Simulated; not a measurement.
**CaC2 (C2/m): H_i (antibonding, by C), q = +1**

How does the lattice of CaC2 (C2/m) respond to H_i (antibonding, by C) at charge +1, and which states lie at the filling edge? The model is a cell of 108 host atoms with 1 H put in.

Main program and level: unnamed code; plane-wave PAW DFT, PBEsol; relaxation and single points of a defect supercell at fixed charge in a uniform background.

**1. Set-up**

The cell holds 109 atoms: 36 Ca, 72 C and 1 H. Cell: a = 12.025 Å, b = 12.025 Å, c = 14.690 Å, α = 104.8°, β = 104.8°, γ = 56.2°. It derives from CaC2 (space group C2/m). Nearest the centre at fractional (0.544, 0.544, 0.420): H109 at 0.00 Å, C54 at 1.08 Å, Ca49 at 1.49 Å, C59 at 2.34 Å, C87 at 2.71 Å, C63 at 2.71 Å, Ca37 at 2.94 Å, Ca13 at 2.94 Å. The cell carries charge +1.

Screening for the image-charge correction: ε∞ = principal values (3.70, 4.21, 4.34), ε0 = principal values (8.41, 9.15, 10.14), from a response run on this crystal (DFPT, PBEsol) at that run's own cell.

The cell's shortest repeat is 11.3 Å.

**2. Relaxing the atoms, PBEsol**

Each atom starts 0.03 Å or so off its site in a random direction: a symmetric start keeps its symmetry, and would miss off-centre moves and Jahn–Teller distortions. Forces are taken at the zone centre alone. The cell holds 1 electron fewer than the neutral one, with a uniform background that keeps it neutral on the whole.

The input, qp1.relax_smeared/input.yaml:

```yaml
crystal:
  lattice:
    - [3.53540421, -1.88882789, 0.00153113]
    - [3.53540421, 1.88882789, 0.00153113]
    - [-2.13491246, 0.0, 7.02812806]
  atoms:
    - { symbol: Ca, position: [0.79928755, 0.79928755, 0.75338206] }
    - { symbol: Ca, position: [0.20071245, 0.20071245, 0.24661794] }
    - { symbol: C, position: [0.08025502, 0.08025502, 0.56538377] }
    - { symbol: C, position: [0.91974498, 0.91974498, 0.43461623] }
    - { symbol: C, position: [0.45087502, 0.45087502, 0.05898271] }
    - { symbol: C, position: [0.54912498, 0.54912498, 0.94101729] }
  supercell: [3, 3, 2]
  defects:
    - { interstitial: { symbol: H, position: [0.544233, 0.544233, 0.419719] } }
total_charge: 1
basis:
  ecutwfc: 420
  xc_grid: 2
hamiltonian:
  xc: pbesol
kpoints:
  mp_grid: { grid: [1, 1, 1] }
scf:
  occupations: { method: fermi_dirac, width: 0.01 }
  max_iter: 80
output:
  forces: true
  charged_corrections:
    epsilon: [[4.32, 0.0, -0.05], [0.0, 3.7, 0.0], [-0.05, 0.0, 4.23]]
    static_epsilon: [[8.89, 0.0, 0.78], [0.0, 9.15, 0.0], [0.78, 0.0, 9.66]]
relax:
  f_tol: 0.01
  max_steps: 80
  random_displacement: { amplitude: 0.03, seed: 7 }
checkpoint:
  write: "../qp1.relax_smeared.run"
  compress: false
  write_wavefunctions: true
  write_every: 100000
```

Started as:

```
dft run input.yaml --threads 4 --pin off --max-ram 7536MiB --backend cpu --events-out ev --progress --plain --runs-dir out
```

Numbers of over 12 decimals in the logs are rounded to 6 here.

Output:

```text
[... repeated set-up lines and file paths are left out, and long positions are rounded to six places ...]
Engine: dft, aarch64-unknown-linux-gnu
Pseudopotentials: kind: paw
Pseudopotential: Ca, paw, valence charge 10, recommended cutoff 420 eV (normal), Ca.paw
Pseudopotential: C, paw, valence charge 4, recommended cutoff 420 eV (normal), C.paw
Pseudopotential: H, paw, valence charge 1, recommended cutoff 420 eV (normal), H.paw
Functional definition: PBEsol
  exchange = pbesol_x
  correlation = pbesol_c
Crystal: 109 atoms, lattice volume = 1689.782 Å³
Basis set: ecut = 420 eV, 32995 PW (Γ), exchange–correlation on 162×162×200 points (8 copies of the dense FFT grid, shifted against one another)
Bands: 433, of which v1, the nominal top of the filled ones, is band 324 counted from 1 (323 counted from 0)
Symmetry: 1 space group operations
k-points: 1
Non-local potential: Ca, projectors of the file, l = 0: 3, l = 1: 2, l = 2: 2
Non-local potential: C, projectors of the file, l = 0: 2, l = 1: 2, l = 2: 1
Non-local potential: H, projectors of the file, l = 0: 2, l = 1: 1
PAW form: soft (Blöchl's): semilocal exchange-correlation on the pseudo side does not see the compensation charge
PAW frozen core: Ca, regenerated for the run's functional, and the local potential with it (the file was generated under x = pbe(κ = 0.804, μ = 0.219515), c = pbe(β = 0.066725))
PAW frozen core: C, regenerated for the run's functional, and the local potential with it (the file was generated under x = pbe(κ = 0.804, μ = 0.219515), c = pbe(β = 0.066725))
PAW one-centre angular grid: Ca, 110 points (default); XC on 64 Gauss nodes
PAW one-centre angular grid: C, 110 points (default); XC on 64 Gauss nodes
PAW one-centre angular grid: H, 110 points (default); XC on 64 Gauss nodes
Initial density: superposition of atomic densities (neutral atoms scaled as one to the charged cell's electrons: chi_scale 0, normalization atom), corrected by the library's trained network
Initial wavefunctions: pseudopotential atomic-orbital guess
Functional: x = pbesol(κ = 0.804, μ = 0.123457), c = pbesol(β = 0.046)
SCF iter   1: F=—  HF=-82346.553516 eV  |F-HF|=—  |Δ(HF+E_count)|=         —  Δρ=6.48e-3  dr2=1.50e0  ethr=1.77e-3  ⟨swp⟩=6.0  Hψ=1727  notcnv=0  defer=49
preconditioner: auto → Resta (q_TF=auto, 2.325 Å⁻¹)  ε∞=3.2  [insulator: Δε(μ)=2.156 eV  Ē_g=14.776 eV  σ=0.010 eV  W_gap=1.00  n_scr=362 (ndim 8)  ℏωp=21.7 eV  f_vac=0.000  D(μ)=0.00/eV (n_scr^D=0)  ε∞_Penn≈3.2]
SCF iter   2: F=—  HF=-82346.186337 eV  |F-HF|=—  |Δ(HF+E_count)|=   3.67e-1  Δρ=2.68e-3  dr2=2.27e-1  ethr=2.31e-4  ⟨swp⟩=3.0  Hψ=693  notcnv=0  defer=100
SCF iter   3: F=—  HF=-82346.135528 eV  |F-HF|=—  |Δ(HF+E_count)|=   5.08e-2  Δρ=1.12e-3  dr2=3.60e-2  ethr=3.50e-5  ⟨swp⟩=3.0  Hψ=675  notcnv=0  defer=100
SCF iter   4: F=—  HF=-82346.131965 eV  |F-HF|=—  |Δ(HF+E_count)|=   3.56e-3  Δρ=6.45e-4  dr2=1.30e-2  ethr=5.55e-6  ⟨swp⟩=3.0  Hψ=688  notcnv=0  defer=100
SCF iter   5: F=—  HF=-82346.130372 eV  |F-HF|=—  |Δ(HF+E_count)|=   1.59e-3  Δρ=1.63e-4  dr2=4.92e-4  ethr=2.00e-6  ⟨swp⟩=2.0  Hψ=500  notcnv=0  defer=100
SCF iter   6: F=—  HF=-82346.133246 eV  |F-HF|=—  |Δ(HF+E_count)|=   2.87e-3  Δρ=9.96e-5  dr2=2.56e-4  ethr=7.59e-8  ⟨swp⟩=2.0  Hψ=621  notcnv=0  defer=100
SCF iter   7: F=—  HF=-82346.133224 eV  |F-HF|=—  |Δ(HF+E_count)|=   2.13e-5  Δρ=2.15e-5  dr2=8.60e-6  ethr=3.96e-8  ⟨swp⟩=2.0  Hψ=513  notcnv=0  defer=100
SCF iter   8: F=-82346.133227 eV  HF=-82346.133228 eV  |F-HF|=6.93e-7  |Δ(HF+E_count)|=   3.90e-6  Δρ=9.97e-6  dr2=2.30e-6  ethr=3.86e-10  ⟨swp⟩=4.0  Hψ=1229  notcnv=0
SCF 1 converged in 8 iterations: F = -82346.133227 eV  dr2 = 2.30e-6
  greatest PAW one-centre occupation: 0.996 electrons in one spin orbital (limit 2), on the Ca atom at site 37 (counted from 0), in its partial waves of l = 0
relax step   1: F+E_penalty+E_count = -82346.13322744 eV  Δ(F+E_penalty+E_count) = +0.000e0 eV  max|allowed force component| = 7.597e0 eV/Å  Δτ_max = 0.0000 Å  (8 SCF iters, dr2 threshold 2.50e-6 eV, accepted)
[... the SCF cycles and remarks between the steps are left out from here to the last step ...]
relax step   2: F+E_penalty+E_count = -82348.96467008 eV  Δ(F+E_penalty+E_count) = -2.831e0 eV  max|allowed force component| = 3.100e0 eV/Å  Δτ_max = 0.1954 Å  (6 SCF iters, dr2 threshold 1.00e-4 eV, accepted)
relax step   3: F+E_penalty+E_count = -82349.35523473 eV  Δ(F+E_penalty+E_count) = -3.906e-1 eV  max|allowed force component| = 2.518e0 eV/Å  Δτ_max = 0.1503 Å  (6 SCF iters, dr2 threshold 1.00e-4 eV, accepted)
relax step   4: F+E_penalty+E_count = -82349.77639560 eV  Δ(F+E_penalty+E_count) = -4.212e-1 eV  max|allowed force component| = 8.529e-1 eV/Å  Δτ_max = 0.1944 Å  (6 SCF iters, dr2 threshold 1.00e-4 eV, accepted)
relax step   5: F+E_penalty+E_count = -82349.92034783 eV  Δ(F+E_penalty+E_count) = -1.440e-1 eV  max|allowed force component| = 4.519e-1 eV/Å  Δτ_max = 0.1948 Å  (6 SCF iters, dr2 threshold 8.34e-5 eV, accepted)
relax step   6: F+E_penalty+E_count = -82349.97504474 eV  Δ(F+E_penalty+E_count) = -5.470e-2 eV  max|allowed force component| = 3.602e-1 eV/Å  Δτ_max = 0.2000 Å  (6 SCF iters, dr2 threshold 2.34e-5 eV, accepted)
relax step   7: F+E_penalty+E_count = -82349.99988190 eV  Δ(F+E_penalty+E_count) = -2.484e-2 eV  max|allowed force component| = 2.745e-1 eV/Å  Δτ_max = 0.2000 Å  (5 SCF iters, dr2 threshold 3.64e-5 eV, accepted)
relax step   8: F+E_penalty+E_count = -82350.00535589 eV  Δ(F+E_penalty+E_count) = -5.474e-3 eV  max|allowed force component| = 4.280e-1 eV/Å  Δτ_max = 0.1950 Å  (5 SCF iters, dr2 threshold 4.37e-5 eV, accepted)
relax step   9: F+E_penalty+E_count = -82350.01268808 eV  Δ(F+E_penalty+E_count) = -7.332e-3 eV  max|allowed force component| = 3.386e-2 eV/Å  Δτ_max = 0.0266 Å  (5 SCF iters, dr2 threshold 1.00e-4 eV, accepted)
relax step  10: F+E_penalty+E_count = -82350.01269242 eV  Δ(F+E_penalty+E_count) = -4.340e-6 eV  max|allowed force component| = 3.383e-2 eV/Å  Δτ_max = 0.0000 Å  (5 SCF iters, accepted)
relax step  11: F+E_penalty+E_count = -82350.01281690 eV  Δ(F+E_penalty+E_count) = -1.245e-4 eV  max|allowed force component| = 1.973e-2 eV/Å  Δτ_max = 0.0165 Å  (6 SCF iters, accepted)
relax step  12: F+E_penalty+E_count = -82350.01292222 eV  Δ(F+E_penalty+E_count) = -1.053e-4 eV  max|allowed force component| = 1.646e-2 eV/Å  Δτ_max = 0.0081 Å  (6 SCF iters, dr2 threshold 1.33e-7 eV, accepted)
SCF iter   1: F=—  HF=-82350.010259 eV  |F-HF|=—  |Δ(HF+E_count)|=         —  Δρ=1.16e-4  dr2=1.23e-4  ethr=1.72e-7  ⟨swp⟩=5.0  Hψ=996  notcnv=0  defer=105
SCF iter   2: F=—  HF=-82350.010228 eV  |F-HF|=—  |Δ(HF+E_count)|=   3.12e-5  Δρ=5.55e-5  dr2=2.34e-5  ethr=1.90e-8  ⟨swp⟩=2.0  Hψ=671  notcnv=0  defer=105
SCF iter   3: F=—  HF=-82350.012995 eV  |F-HF|=—  |Δ(HF+E_count)|=   2.77e-3  Δρ=2.10e-5  dr2=9.40e-6  ethr=3.61e-9  ⟨swp⟩=3.0  Hψ=616  notcnv=0  defer=105
SCF iter   4: F=—  HF=-82350.012994 eV  |F-HF|=—  |Δ(HF+E_count)|=   1.38e-6  Δρ=5.13e-6  dr2=2.95e-7  ethr=1.45e-9  ⟨swp⟩=2.0  Hψ=508  notcnv=0  defer=105
SCF iter   5: F=-82350.012994 eV  HF=-82350.012994 eV  |F-HF|=6.58e-8  |Δ(HF+E_count)|=   4.25e-8  Δρ=1.89e-6  dr2=9.40e-8  ethr=1.54e-11  ⟨swp⟩=4.0  Hψ=1265  notcnv=0
SCF 13 converged in 5 iterations: F = -82350.012994 eV  dr2 = 9.40e-8
relax step  13: F+E_penalty+E_count = -82350.01299362 eV  Δ(F+E_penalty+E_count) = -7.140e-5 eV  max|allowed force component| = 4.432e-3 eV/Å  Δτ_max = 0.0043 Å  (5 SCF iters, accepted)
NSCF: frozen V_eff on 1 k-points
the band table was solved once a step of the walk had ended and its energy, with any forces and stress, was formed, with the checks that follow a solve (1802 applications of the Hamiltonian). They found nothing against the state; [...]
SCF converged after 5 iterations
Free energy (F): -82350.012994 eV
Harris-Foulkes:  -82350.012994 eV  (|F-HF|=6.58e-8)
Internal energy: -82350.012994 eV  (E = F + TS)
E sigma→0 (E₀):  -82350.012994 eV
Fermi energy:    5.695501 eV
--- Per-component energies (eV) ---
  E_band       = -5336.774591
  E_kinetic    = 16233.316558
  E_local      = -34302.434118  (includes V_loc(G=0)·N_el)
  E_nonlocal   = 4350.815833
  E_hartree    = 10743.880436
  E_xc         = -8265.116136
  E_vxc        = -10320.605190  (∫ρ·V_xc dr)
  E_paw        = -36962.234531  (= ΣΔE_a)
  E_vpaw       = -2785.627944  (= ΣTr[D̂ρ^β])
  E_aug_tail   = -0.000910  (compensation charges beyond the density's cutoff)
  E_ewald      = -34154.035958
  E_core_change = 5.795832  (= ΣΔE_core)
  E_smearing   = -0.000000  (= −TS)
  E_closure    = -0.000000  (closes the sum)
  E_deformation_potential = 14.462487  (in the stress; not in F)
  Σ components = -82350.012994   (vs F -82350.012994, Δ=0.00e0)
--- Forces (eV/Å), atoms counted from 1 ---
  atom   1  Ca     0.00029803     0.00006111     0.00039103
  atom   2  Ca     0.00005440     0.00087130     0.00018800
  [... 10 atoms left out ...]
  atom  13  Ca     0.00153206    -0.00181669     0.00006316
  [... 23 atoms left out ...]
  atom  37  Ca     0.00097986     0.00011178     0.00110791
  [... 11 atoms left out ...]
  atom  49  Ca    -0.00079847     0.00017796    -0.00055475
  [... 4 atoms left out ...]
  atom  54  C      0.00261063     0.00443263    -0.00107772
  [... 4 atoms left out ...]
  atom  59  C     -0.00067038    -0.00206409    -0.00084388
  [... 3 atoms left out ...]
  atom  63  C     -0.00013616     0.00087166    -0.00174425
  [... 7 atoms left out ...]
  atom  71  C      0.00076326    -0.00010406     0.00079819
  [... 15 atoms left out ...]
  atom  87  C      0.00001872     0.00101666     0.00026591
  [... 7 atoms left out ...]
  atom  95  C      0.00003723     0.00072112     0.00050286
  [... 13 atoms left out ...]
  atom 109  H     -0.00144587    -0.00342343     0.00345458
  max |Σ_I F_I| component: 1.52e-4 eV/Å
--- Charged-cell corrections in eV (Makov–Payne, q = +1.000 e, ε = [[8.890, 0.000, 0.780], [0.000, 9.150, 0.000], [0.780, 0.000, 9.660]]) ---
  F (periodic)     = -82350.012994  (uncorrected; the corrections below are reported, never added to it)
  E_corr1          = +0.184992  (monopole, q²α_M/2ε̄L, of the cell on which ε is isotropic)
  F Makov-Payne    = -82349.828001  (F + E_corr1; no measured alignment; for a localised charge, not one spread in a band: unchecked)
  no potential alignment in this run, which stands beside a crystal: run the host's input off dft write-host-input, and read the two finished runs by dft place-levels (neither reads a slab, a wire or a sheet, whose cell leaves a vacuum)
--- Band table (eV) ---
  k-point 0: bands = ["-33.8612", "-33.8030", "-33.7059", "-33.7040", [... 425 left out ...] "11.3688", "11.3880", "11.3961", "11.4197"]
--- Relaxed structure (13 steps of the walk, 13 accepted, 0 SCFs on fresh bases) ---
  F+E_penalty+E_count = -82350.01299362 eV   max|allowed force component| = 4.432e-3 eV/Å
  atoms:
    - { symbol: Ca, position: [0.266067, 0.264014, 0.376743] }
    - { symbol: Ca, position: [0.067997, 0.065530, 0.123507] }
    [... 10 atoms left out ...]
    - { symbol: Ca, position: [0.239221, 0.605440, 0.366284] }
    [... 23 atoms left out ...]
    - { symbol: Ca, position: [0.599811, 0.262782, 0.375566] }
    [... 11 atoms left out ...]
    - { symbol: Ca, position: [0.621851, 0.606372, 0.373559] }
    [... 4 atoms left out ...]
    - { symbol: C, position: [0.486220, 0.537591, 0.465298] }
    [... 4 atoms left out ...]
    - { symbol: C, position: [0.492469, 0.480212, 0.527467] }
    [... 3 atoms left out ...]
    - { symbol: C, position: [0.381050, 0.673632, 0.287994] }
    [... 7 atoms left out ...]
    - { symbol: C, position: [0.485561, 0.810810, 0.526810] }
    [... 15 atoms left out ...]
    - { symbol: C, position: [0.685280, 0.371658, 0.287042] }
    [... 7 atoms left out ...]
    - { symbol: C, position: [0.816460, 0.482094, 0.528920] }
    [... 13 atoms left out ...]
    - { symbol: H, position: [0.454117, 0.594723, 0.405137] }
```

Run time: 3.3 min. Hardware: 4 threads of Arm Neoverse V1, shared host; peak memory 2.4 GiB.

The steps of the relaxation:

```
step  energy less that of the first step (eV)  largest force component (eV/Å)
   1                                   0.0000                          7.5966
   2                                  -2.8314                          3.0998
   3                                  -3.2220                          2.5185
   4                                  -3.6432                          0.8529
   5                                  -3.7871                          0.4519
   6                                  -3.8418                          0.3602
   7                                  -3.8667                          0.2745
   8                                  -3.8721                          0.4280
   9                                  -3.8795                          0.0339
  10                                  -3.8795                          0.0338
  11                                  -3.8796                          0.0197
  12                                  -3.8797                          0.0165
  13                                  -3.8798                          0.0044
```

The atoms that moved most (Å, from the sites as typed, ahead of the random displacement, the mean shift of all atoms taken out):

```
atom      dx      dy      dz  length
H109  -0.360   0.798  -0.205   0.899
Ca49   0.316  -0.087  -0.044   0.331
 C54  -0.074   0.292  -0.073   0.310
Ca13  -0.186   0.187  -0.146   0.302
 C63  -0.012  -0.230   0.074   0.242
 C27  -0.046   0.200  -0.044   0.210
 C87   0.016   0.113   0.061   0.129
 C16   0.028   0.086   0.091   0.129
```

The largest force component ends at 0.0044 eV/Å, within the tolerance of 0.01 eV/Å. The energy fell by 3.88 eV, counted from the randomly displaced start.

Neighbours of H109 at the end:

```csv
atom,distance (Å)
C54,1.115
C63,1.941
Ca49,2.265
C59,2.340
Ca13,2.436
C16,2.819
C71,2.908
C30,3.096
C87,3.119
```

[end of part 1 of 2]

[Logs are printed without paths, hosts, clocks, repeated set-up lines and the standing remarks that a program may print on its own settings, such as how far it seeks lower states.]

[Hosts, paths, dates, database ids (printed as entryN), source tags and the programs' standing remarks are cut or masked in the printed files.]

[A defect's name tells the site on which it was built; relaxed atoms can leave that site.]

[For some hosts the program warned that the k-mesh of the response run may be too coarse for force constants and the static dielectric constant; such warnings are not shown here.]
